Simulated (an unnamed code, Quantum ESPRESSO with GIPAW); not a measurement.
# C_Q, η_Q and the second-order shift of 47Ti in BaTiO3 (Barioperovskite)

A plane-wave PAW calculation (PBEsol, the unnamed code) gives this electric field gradient, in 10²¹ V/m² and Cartesian axes, at one Ti site of BaTiO3 (Barioperovskite) (atom 2; TiO6; site symmetry mm2):

```
     -0.1483        0.0000        0.0000
      0.0000       -0.6784        0.0000
      0.0000        0.0000        0.8267
```

47Ti has spin 5/2, Q = 0.302 barn and |γ|/2π = 2.4041 MHz/T. The cell is the Amm2 form of a database entry, atoms relaxed, static and at 0 K, with no spin-orbit coupling beside its heavy atoms. 

**Task.** Find C_Q, η_Q and ν_Q, and the shift and width of the central transition under fast MAS at 14.1 T and 20 T.

1. The tensor is symmetric and traceless. Its eigenvalues, ordered by size, are V_xx = -0.1483, V_yy = -0.6784 and V_zz = 0.8267.

2. η_Q = (V_xx − V_yy)/V_zz = 0.641.

3. C_Q = eQV_zz/h. One unit of 10²¹ V/m² with one barn gives 24.18 MHz, so C_Q = 24.18 × 0.302 × 0.8267 = 6.037 MHz. A spectrum shows its size, not its sign.

4. ν_Q = 3C_Q/[2I(2I−1)] = 0.906 MHz in size, and P_Q = |C_Q|√(1 + η²/3) = 6.437 MHz.

5. The resonances lie at ν0 = 33.90 and 48.08 MHz, so ν_Q/ν0 is 0.027 at most and second order holds. The centre of gravity moves by δ_Q = −(3/40)(P_Q/ν0)² F × 10⁶ ppm, with F = [I(I+1) − 3/4]/[I²(2I−1)²] = 0.08: -216 ppm at 14.1 T and -108 ppm at 20 T.

6. Summing the second-order term over orientations gives a full width of 499 ppm (17 kHz) and 248 ppm (12 kHz). In ppm both fall as 1/B²: (14.1/20)² = 0.497. The spinning rate must pass the static width for this shape to show cleanly.

Cost of the run (unnamed code, SCF and fields at the nuclei, PBEsol, BaTiO3, 5 atoms, k-mesh 7×7×7, cutoff 420 eV): 3.9 s of wall time on 4 threads of Arm Neoverse V2, shared host.

[Banner, clock, file and message-heading lines were taken out of the pw.x and gipaw.x logs.]

[Logs are printed without paths, hosts, clocks, repeated set-up lines and the standing remarks that a program may print on its own settings, such as how far it seeks lower states.]

[Hosts, paths, dates, database ids (printed as entryN), source tags and the programs' standing remarks are cut or masked in the printed files.]

[This study's Quantum ESPRESSO runs used a patched development version (8.0dev).]
